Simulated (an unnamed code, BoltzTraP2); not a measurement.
# NaCoO2: deformation potentials from strained cells

Aim: how do the band edges of NaCoO2 move and split under small strains? The cell was relaxed beforehand at this level; its volume lies 4.0 % under that of the starting entry.

Calculated with the unnamed code; DFT LDA, scalar-relativistic, plane waves, PAW.

**1. The structure**

It takes space group R-3m (No. 166, trigonal). The conventional cell has a = 2.858 Å, b = 2.858 Å, c = 15.065 Å, α = 90.00°, β = 90.00°, γ = 120.00°. Na has 6 O at 2.27 Å nearest. Co has 6 O at 1.90 Å nearest. Nearest to O lie 3 Co at 1.90 Å and 3 Na at 2.27 Å. Farther neighbours and most contacts between anions are not listed.

**2. Tight relaxation**

The runs that follow take small differences, which need a base closer to rest than an ordinary relaxation gives.

Contents of input.yaml:

```yaml
crystal:
  lattice:
    - [1.4289570682, 0.8250089106, 5.0216045946]
    - [-1.4289570682, 0.8250089106, 5.0216045946]
    - [0.0, -1.6500173333, 5.0216046748]
  atoms:
    - { symbol: Na, position: [1.0, 0.0, 0.0] }
    - { symbol: Co, position: [0.5, 0.5, 0.5] }
    - { symbol: O, position: [0.2295984171, 0.2295984171, 0.2295984171] }
    - { symbol: O, position: [0.7704015829, 0.7704015829, 0.7704015829] }
kpoints:
  mp_grid: { grid: [12, 12, 12] }
hamiltonian:
  xc: lda
scf:
  occupations: { method: fixed }
output:
  forces: true
  stress: true
  eigenvalues: true
relax:
  adjacent_minimum: "off"
  f_tol: 0.001
  max_steps: 60
  cell: { stress_tol: 0.01 }
```

Run with:

```sh
$ dft run input.yaml --threads 2 --pin off --max-ram 5120MiB --backend cpu --events-out ev --progress --plain --runs-dir out
```

Numbers of over 12 decimals in the logs are rounded to 6 here.

The log of the run:

```text
[...]
cell:  # Å, volume = 35.5185 Å³
    - [1.428830, 0.824935, 5.022300]
    - [-1.428830, 0.824935, 5.022300]
    - [0, -1.649870, 5.022300]
  atoms:
    - { symbol: Na, position: [1.0, 5.551115123125783e-17, -5.551115123125783e-17] }
    - { symbol: Co, position: [0.5, 0.5, 0.500000] }
    - { symbol: O, position: [0.229601, 0.229601, 0.229601] }
    - { symbol: O, position: [0.770399, 0.770399, 0.770399] }
[key lines of the parts left out:]
SCF converged after 6 iterations
Free energy (F): -7640.527830 eV
Fermi energy:    11.566556 eV
P = ⅓ Tr σ = -0.0011 GPa (-0.011 kbar)
```

Run time: 5.1 s. Hardware: 2 threads of AMD EPYC 9R45, shared host; peak memory 0.5 GiB.

This run has no spin polarisation, although Co can carry a moment.

Little changed from the start: no atom moved by 0.005 Å and no cell edge by 0.1 %.

This step gave:

```
free energy                         : -7640.5278 eV
pressure                            : -0.001083 GPa
energy per atom                     : -1910.1320 eV
volume per atom                     : 8.880 Å³
VBM k                               : 0.3333, 0.3333, -0.5
CBM k                               : 0.25, 0.25, -0.5
gap on the ground-state mesh        : 0.8431 eV
direct gap on the ground-state mesh : 0.9216 eV
```

**3. Effective masses**

The curvature is taken from levels at small steps around each extremum, in 13 directions and at two step lengths.

Contents of input.yaml:

```yaml
crystal:
  lattice:
    - [1.4288297105, 0.8249353807, 5.022300381]
    - [-1.4288297105, 0.8249353807, 5.022300381]
    - [0.0, -1.6498702733, 5.0223004612]
  atoms:
    - { symbol: Na, position: [1.0, 0.0, 0.0] }
    - { symbol: Co, position: [0.5, 0.5, 0.5] }
    - { symbol: O, position: [0.2296013451, 0.2296013451, 0.2296013451] }
    - { symbol: O, position: [0.7703986549, 0.7703986549, 0.7703986549] }
kpoints:
  mp_grid: { grid: [12, 12, 12] }
hamiltonian:
  xc: lda
scf:
  occupations: { method: gaussian, width: 0.01 }
  n_extra_bands: 10
output:
  eigenvalues: true
  eigenstates:
    kpoints:
      - [0.233628238, 0.233628238, -0.497549736]
      - [0.235447481, 0.231808996, -0.497549736]
      - [0.234678578, 0.234678578, -0.499650416]
      - [0.24002283, 0.24002283, -0.491155145]
      - [0.23565734, 0.233084542, -0.499035141]
      - [0.234171934, 0.231599137, -0.496064331]
      - [0.239436296, 0.236863498, -0.493028077]
      - [0.230392978, 0.22782018, -0.502071395]
      [... 151 more points cut here ...]
checkpoint:
  read: start.run
  write: ck
  compress: false
  write_wavefunctions: false
  write_every: 100000
```

The log of the run:

```text
[...]
Crystal: 4 atoms, lattice volume = 35.518 Å³
Basis set: ecut = 420 eV, 689 PW (Γ), FFT grids on a1−a3, a2−a3, a3
Bands: 29, of which v1, the nominal top of the filled ones, is band 19 counted from 1 (18 counted from 0)
Symmetry: 12 space group operations
[...]
k-points: 189 of 1728
[...]
--- Band table (eV; the first three rows and the last of 189) ---
  k-point 0: bands = [... 15 lower, 9.0771, 10.2226, 10.2226, 11.3690, 13.5654, 13.5654, 15.4761, 19.5117, ... 6 higher]
  k-point 1: bands = [... 15 lower, 8.9615, 10.3895, 10.4515, 11.3922, 13.3576, 13.5123, 15.7795, 19.8131, ... 6 higher]
  k-point 2: bands = [... 15 lower, 9.0626, 10.5456, 10.7991, 11.4298, 12.9101, 13.3998, 16.5511, 20.4478, ... 6 higher]
  k-point 188: bands = [... 15 lower, 9.0046, 10.2274, 10.2274, 11.4940, 13.6208, 13.6208, 17.1636, 18.8025, ... 6 higher]
[key lines of the parts left out:]
SCF converged after 2 iterations
Free energy (F): -7640.527830 eV
Fermi energy:    11.988124 eV
```

It took 1.9 s on 2 threads; peak memory 0.47 GiB.

Numbers from this step:

| Property | Result |
| --- | --- |
| gap | 0.8265 eV |
| least direct gap at the extrema | 0.9418 eV |

Principal masses from central differences at 0.008 and 0.03 1/Å; none where several bands meet, where no mass tensor could be fitted or where the gap at the point is too small for a parabola. Band extrema:

```
      band             point      k1      k2       k3  valleys in the zone  degeneracy  E - E_VBM (eV)  direct gap there (eV)  m1 (m_e)  m2 (m_e)  m3 (m_e)  DOS mass of one valley (m_e)  conductivity mass (m_e)  non-parabolicity (1/eV)
conduction   (0.23,0.23,0.5)  0.2336  0.2336  -0.4975                    6           1          0.8265                 0.9418     0.667      1.36      1.71                          1.16                     1.06                        -
   valence  (0.38,0.38,0.54)  0.3845  0.3845  -0.4597                    6           1               0                  1.298      2.14       5.3      10.6                          4.93                        4                        -
   valence        Γ-S_0 0.73       0  0.2499    -0.25                    6           1         -0.2199                  1.461      1.89      3.42      7.41                          3.64                     3.14                        -
```

The refined gap is 0.827 eV, 17 meV under the value on the ground-state mesh, which misses an extremum.

**4. Strained cell: uniform, +0.5 %**

Uniform scaling of the cell gives the volume potentials and the stiffness against it.

The cell differs from the one that the last finished run ended in (a 5.286 → 5.313 Å, b 5.286 → 5.313 Å, c 5.286 → 5.313 Å).

Contents of input.yaml:

```yaml
crystal:
  lattice:
    - [1.4359738591, 0.8290600576, 5.0474118829]
    - [-1.4359738591, 0.8290600576, 5.0474118829]
    - [0.0, -1.6581196246, 5.0474119635]
  atoms:
    - { symbol: Na, position: [1.0, 0.0, 0.0] }
    - { symbol: Co, position: [0.5, 0.5, 0.5] }
    - { symbol: O, position: [0.2296013451, 0.2296013451, 0.2296013451] }
    - { symbol: O, position: [0.7703986549, 0.7703986549, 0.7703986549] }
kpoints:
  mp_grid: { grid: [9, 9, 9] }
hamiltonian:
  xc: lda
scf:
  occupations: { method: gaussian, width: 0.01 }
  n_extra_bands: 7
output:
  forces: true
  stress: true
  eigenvalues: true
  eigenstates:
    kpoints:
      - [-0.233628238, -0.233628238, 0.497549736]
      - [-0.233628238, 0.497549736, -0.233628238]
      - [0.497549736, -0.233628238, -0.233628238]
      - [-0.384508324, -0.384508324, 0.459670434]
      - [-0.384508324, 0.459670434, -0.384508324]
      - [0.459670434, -0.384508324, -0.384508324]
  write_potential: true
  volumetric_format: npy
relax:
  adjacent_minimum: "off"
  f_tol: 0.002
  max_steps: 30
```

The log of the run:

```text
[...]
--- Relaxed structure (4 steps of the walk, 4 accepted, 0 SCFs on fresh bases) ---
  F+E_penalty+E_count = -7640.52367128 eV   max|allowed force component| = 3.877e-4 eV/Å
  atoms:
    - { symbol: Na, position: [1.0, -5.551115123125783e-17, -5.551115123125783e-17] }
    - { symbol: Co, position: [0.5, 0.5, 0.500000] }
    - { symbol: O, position: [0.229157, 0.229157, 0.229157] }
    - { symbol: O, position: [0.770843, 0.770843, 0.770843] }
[key lines of the parts left out:]
SCF converged after 5 iterations
Free energy (F): -7640.523671 eV
Fermi energy:    11.771087 eV
P = ⅓ Tr σ = -2.4992 GPa (-24.992 kbar)
```

Wall time 3 s (2 threads); peak memory 0.44 GiB.

Step by step:

```
step  energy less that of the first step (eV)  largest force component (eV/Å)
   1                                   0.0000                          0.1365
   2                                  -0.0007                          0.0717
   3                                  -0.0009                          0.0003
   4                                  -0.0009                          0.0004
```

Forces are held to the 12 operations that the run works with; a distortion that breaks them can't arise in this run.

Final coordinates:

```cif
data_structure
_symmetry_space_group_name_H-M 'P 1'
_symmetry_Int_Tables_number 1
_cell_length_a 5.3128
_cell_length_b 5.3128
_cell_length_c 5.3128
_cell_angle_alpha 31.363
_cell_angle_beta 31.363
_cell_angle_gamma 31.363
_cell_volume 36.05
loop_
_atom_site_label
_atom_site_type_symbol
_atom_site_fract_x
_atom_site_fract_y
_atom_site_fract_z
_atom_site_occupancy
Na1 Na 0.00000 0.00000 0.00000 1
Co2 Co 0.50000 0.50000 0.50000 1
O3 O 0.22916 0.22916 0.22916 1
O4 O 0.77084 0.77084 0.77084 1
```

From the run's Fermi level; bands 1 to 19 are filled. Levels at the listed points:

```
     k1       k2       k3  band 17 (eV)  band 18 (eV)  band 19 (eV)  band 20 (eV)  band 21 (eV)  band 22 (eV)
-0.2336  -0.2336   0.4975        -1.475        -1.009       -0.5602        0.3582         1.303             6
-0.2336   0.4975  -0.2336        -1.475        -1.009       -0.5602        0.3582         1.303             6
 0.4975  -0.2336  -0.2336        -1.475        -1.009       -0.5602        0.3582         1.303             6
-0.3845  -0.3845   0.4597        -1.528         -1.25       -0.4379        0.8386         1.417         5.407
-0.3845   0.4597  -0.3845        -1.528         -1.25       -0.4379        0.8386         1.417         5.407
 0.4597  -0.3845  -0.3845        -1.528         -1.25       -0.4379        0.8386         1.417         5.407
```

The pressure is -2.50 GPa.

**5. Strained cell: uniform, -0.5 %**

The same strain reversed: the difference of the two runs gives the linear term.

The cell differs from the one that the last finished run ended in (a 5.313 → 5.260 Å, b 5.313 → 5.260 Å, c 5.313 → 5.260 Å).

Changes to input.yaml since step 4:

```diff
@@ -2,5 +2,5 @@
   lattice:
-    - [1.4359738591, 0.8290600576, 5.0474118829]
-    - [-1.4359738591, 0.8290600576, 5.0474118829]
-    - [0.0, -1.6581196246, 5.0474119635]
+    - [1.421685562, 0.8208107038, 4.9971888791]
+    - [-1.421685562, 0.8208107038, 4.9971888791]
+    - [0.0, -1.6416209219, 4.9971889589]
   atoms:
```

The log of the run:

```text
[...]
Crystal: 4 atoms, lattice volume = 34.988 Å³
Basis set: ecut = 420 eV, 683 PW (Γ), FFT grids on a1−a2, a2, −a2+a3
Bands: 26, of which v1, the nominal top of the filled ones, is band 19 counted from 1 (18 counted from 0)
Symmetry: 12 space group operations
[...]
k-points: 85 of 729
[...]
--- Relaxed structure (4 steps of the walk, 4 accepted, 0 SCFs on fresh bases) ---
  F+E_penalty+E_count = -7640.52342660 eV   max|allowed force component| = 6.382e-4 eV/Å
  atoms:
    - { symbol: Na, position: [1.0, 5.551115123125783e-17, -5.551115123125783e-17] }
    - { symbol: Co, position: [0.500000, 0.500000, 0.5] }
    - { symbol: O, position: [0.230043, 0.230043, 0.230043] }
    - { symbol: O, position: [0.769957, 0.769957, 0.769957] }
[key lines of the parts left out:]
SCF converged after 4 iterations
Free energy (F): -7640.523427 eV
Fermi energy:    12.272402 eV
P = ⅓ Tr σ = 2.6884 GPa (26.884 kbar)
```

The job ended after 2.8 s (2 threads; peak memory 0.44 GiB).

Relaxation path:

```
step  energy less that of the first step (eV)  largest force component (eV/Å)
   1                                   0.0000                          0.1438
   2                                  -0.0007                          0.0771
   3                                  -0.0010                          0.0005
   4                                  -0.0010                          0.0006
```

Forces are held to the 12 operations that the run works with; a distortion that breaks them can't arise in this run.

The relaxed structure:

```cif
data_structure
_symmetry_space_group_name_H-M 'P 1'
_symmetry_Int_Tables_number 1
_cell_length_a 5.2599
_cell_length_b 5.2599
_cell_length_c 5.2599
_cell_angle_alpha 31.363
_cell_angle_beta 31.363
_cell_angle_gamma 31.363
_cell_volume 34.99
loop_
_atom_site_label
_atom_site_type_symbol
_atom_site_fract_x
_atom_site_fract_y
_atom_site_fract_z
_atom_site_occupancy
Na1 Na 0.00000 0.00000 0.00000 1
Co2 Co 0.50000 0.50000 0.50000 1
O3 O 0.23004 0.23004 0.23004 1
O4 O 0.76996 0.76996 0.76996 1
```

From the run's Fermi level; bands 1 to 19 are filled. Levels at the listed points:

| k1 | k2 | k3 | band 17 (eV) | band 18 (eV) | band 19 (eV) | band 20 (eV) | band 21 (eV) | band 22 (eV) |
| --- | --- | --- | --- | --- | --- | --- | --- | --- |
| -0.2336 | -0.2336 | 0.4975 | -1.55 | -1.032 | -0.57 | 0.3958 | 1.32 | 6.291 |
| -0.2336 | 0.4975 | -0.2336 | -1.55 | -1.032 | -0.57 | 0.3958 | 1.32 | 6.291 |
| 0.4975 | -0.2336 | -0.2336 | -1.55 | -1.032 | -0.57 | 0.3958 | 1.32 | 6.291 |
| -0.3845 | -0.3845 | 0.4597 | -1.587 | -1.287 | -0.4619 | 0.859 | 1.435 | 5.701 |
| -0.3845 | 0.4597 | -0.3845 | -1.587 | -1.287 | -0.4619 | 0.859 | 1.435 | 5.701 |
| 0.4597 | -0.3845 | -0.3845 | -1.587 | -1.287 | -0.4619 | 0.859 | 1.435 | 5.701 |

The pressure is 2.69 GPa.

**6. Strained cell: along x, +0.5 %**

A stretch along x gives the potentials and stresses for that axis.

Changes to input.yaml since step 5:

```diff
@@ -2,5 +2,5 @@
   lattice:
-    - [1.421685562, 0.8208107038, 4.9971888791]
-    - [-1.421685562, 0.8208107038, 4.9971888791]
-    - [0.0, -1.6416209219, 4.9971889589]
+    - [1.4359738591, 0.8249353807, 5.022300381]
+    - [-1.4359738591, 0.8249353807, 5.022300381]
+    - [0.0, -1.6498702733, 5.0223004612]
   atoms:
```

The log of the run:

```text
[...]
Crystal: 4 atoms, lattice volume = 35.696 Å³
Basis set: ecut = 420 eV, 689 PW (Γ), FFT grids on a1−a2, a2, −a2+a3
Bands: 26, of which v1, the nominal top of the filled ones, is band 19 counted from 1 (18 counted from 0)
Symmetry: 4 space group operations
[...]
k-points: 205 of 729
[...]
--- Relaxed structure (4 steps of the walk, 4 accepted, 0 SCFs on fresh bases) ---
  F+E_penalty+E_count = -7640.52679317 eV   max|allowed force component| = 4.650e-4 eV/Å
  atoms:
    - { symbol: Na, position: [1.0, 0.0, 5.551115123125783e-17] }
    - { symbol: Co, position: [0.500000, 0.500000, 0.5] }
    - { symbol: O, position: [0.229272, 0.229272, 0.229836] }
    - { symbol: O, position: [0.770728, 0.770728, 0.770164] }
[key lines of the parts left out:]
SCF converged after 4 iterations
Free energy (F): -7640.526793 eV
Fermi energy:    11.928120 eV
P = ⅓ Tr σ = -0.9262 GPa (-9.262 kbar)
```

Wall time 6 s (2 threads); peak memory 0.52 GiB; 12 s of CPU time.

No atom moved by 0.005 Å in the relaxation.

From the run's Fermi level; bands 1 to 19 are filled. Levels at the listed points:

```csv
k1,k2,k3,band 17 (eV),band 18 (eV),band 19 (eV),band 20 (eV),band 21 (eV),band 22 (eV)
-0.2336,-0.2336,0.4975,-1.49,-1.018,-0.5599,0.3805,1.302,6.12
-0.2336,0.4975,-0.2336,-1.497,-1.018,-0.5659,0.3654,1.312,6.112
0.4975,-0.2336,-0.2336,-1.497,-1.018,-0.5659,0.3654,1.312,6.112
-0.3845,-0.3845,0.4597,-1.539,-1.266,-0.4429,0.8542,1.417,5.526
-0.3845,0.4597,-0.3845,-1.548,-1.26,-0.4439,0.8441,1.427,5.524
0.4597,-0.3845,-0.3845,-1.548,-1.26,-0.4439,0.8441,1.427,5.524
```

**7. Strained cell: along x, -0.5 %**

The opposite sign, so that central differences cancel the even orders.

Changes to input.yaml since step 6:

```diff
@@ -2,4 +2,4 @@
   lattice:
-    - [1.4359738591, 0.8249353807, 5.022300381]
-    - [-1.4359738591, 0.8249353807, 5.022300381]
+    - [1.421685562, 0.8249353807, 5.022300381]
+    - [-1.421685562, 0.8249353807, 5.022300381]
     - [0.0, -1.6498702733, 5.0223004612]
```

The log of the run:

```text
[...]
Crystal: 4 atoms, lattice volume = 35.341 Å³
Basis set: ecut = 420 eV, 689 PW (Γ), FFT grids on a1−a2, a2, −a2+a3
Bands: 26, of which v1, the nominal top of the filled ones, is band 19 counted from 1 (18 counted from 0)
Symmetry: 4 space group operations
[...]
k-points: 205 of 729
[...]
--- Relaxed structure (4 steps of the walk, 4 accepted, 0 SCFs on fresh bases) ---
  F+E_penalty+E_count = -7640.52682458 eV   max|allowed force component| = 5.410e-4 eV/Å
  atoms:
    - { symbol: Na, position: [1.0, -5.551115123125783e-17, -5.551115123125783e-17] }
    - { symbol: Co, position: [0.500000, 0.500000, 0.500000] }
    - { symbol: O, position: [0.229946, 0.229946, 0.229338] }
    - { symbol: O, position: [0.770054, 0.770054, 0.770662] }
[key lines of the parts left out:]
SCF converged after 4 iterations
Free energy (F): -7640.526825 eV
Fermi energy:    12.104718 eV
P = ⅓ Tr σ = 0.9559 GPa (9.559 kbar)
```

The job ended after 6 s (2 threads; peak memory 0.51 GiB; 12 s of CPU time).

Hardly anything moved in the relaxation; the energy changed by under 0.2 meV an atom.

From the run's Fermi level; bands 1 to 19 are filled. Levels at the listed points:

```csv
k1,k2,k3,band 17 (eV),band 18 (eV),band 19 (eV),band 20 (eV),band 21 (eV),band 22 (eV)
-0.2336,-0.2336,0.4975,-1.529,-1.016,-0.5641,0.379,1.326,6.176
-0.2336,0.4975,-0.2336,-1.522,-1.017,-0.558,0.3941,1.317,6.183
0.4975,-0.2336,-0.2336,-1.522,-1.017,-0.558,0.3941,1.317,6.183
-0.3845,-0.3845,0.4597,-1.57,-1.264,-0.4506,0.8489,1.44,5.585
-0.3845,0.4597,-0.3845,-1.56,-1.27,-0.4496,0.859,1.431,5.588
0.4597,-0.3845,-0.3845,-1.56,-1.27,-0.4496,0.859,1.431,5.588
```

**8. Strained cell: along z, +0.5 %**

A stretch along z gives the potentials and stresses for that axis.

Changes to input.yaml since step 7:

```diff
@@ -2,5 +2,5 @@
   lattice:
-    - [1.421685562, 0.8249353807, 5.022300381]
-    - [-1.421685562, 0.8249353807, 5.022300381]
-    - [0.0, -1.6498702733, 5.0223004612]
+    - [1.4288297105, 0.8249353807, 5.0474118829]
+    - [-1.4288297105, 0.8249353807, 5.0474118829]
+    - [0.0, -1.6498702733, 5.0474119635]
   atoms:
```

The log of the run:

```text
[...]
Crystal: 4 atoms, lattice volume = 35.696 Å³
Basis set: ecut = 420 eV, 689 PW (Γ), FFT grids on a1−a2, a2, −a2+a3
Bands: 26, of which v1, the nominal top of the filled ones, is band 19 counted from 1 (18 counted from 0)
Symmetry: 12 space group operations
[...]
k-points: 85 of 729
[...]
--- Relaxed structure (4 steps of the walk, 4 accepted, 0 SCFs on fresh bases) ---
  F+E_penalty+E_count = -7640.52719202 eV   max|allowed force component| = 1.785e-4 eV/Å
  atoms:
    - { symbol: Na, position: [1.0, 1.6653345369377348e-16, 0.0] }
    - { symbol: Co, position: [0.500000, 0.500000, 0.5] }
    - { symbol: O, position: [0.229440, 0.229440, 0.229440] }
    - { symbol: O, position: [0.770560, 0.770560, 0.770560] }
[key lines of the parts left out:]
SCF converged after 2 iterations
Free energy (F): -7640.527192 eV
Fermi energy:    11.947572 eV
P = ⅓ Tr σ = -0.6943 GPa (-6.943 kbar)
```

The job ended after 2.7 s (2 threads; peak memory 0.44 GiB; 5.1 s of CPU time).

From the run's Fermi level; bands 1 to 19 are filled. Levels at the listed points:

```csv
k1,k2,k3,band 17 (eV),band 18 (eV),band 19 (eV),band 20 (eV),band 21 (eV),band 22 (eV)
-0.2336,-0.2336,0.4975,-1.506,-1.01,-0.5583,0.3746,1.313,6.062
-0.2336,0.4975,-0.2336,-1.506,-1.01,-0.5583,0.3746,1.313,6.062
0.4975,-0.2336,-0.2336,-1.506,-1.01,-0.5583,0.3746,1.313,6.062
-0.3845,-0.3845,0.4597,-1.547,-1.258,-0.4461,0.8447,1.426,5.466
-0.3845,0.4597,-0.3845,-1.547,-1.258,-0.4461,0.8447,1.426,5.466
0.4597,-0.3845,-0.3845,-1.547,-1.258,-0.4461,0.8447,1.426,5.466
```

[end of part 1 of 2]

[Launcher and loader lines and one remark on files are left out of these logs.]

[Logs are printed without paths, hosts, clocks, repeated set-up lines and the standing remarks that a program may print on its own settings, such as how far it seeks lower states.]

[Hosts, paths, dates, database ids (printed as entryN), source tags and the programs' standing remarks are cut or masked in the printed files.]
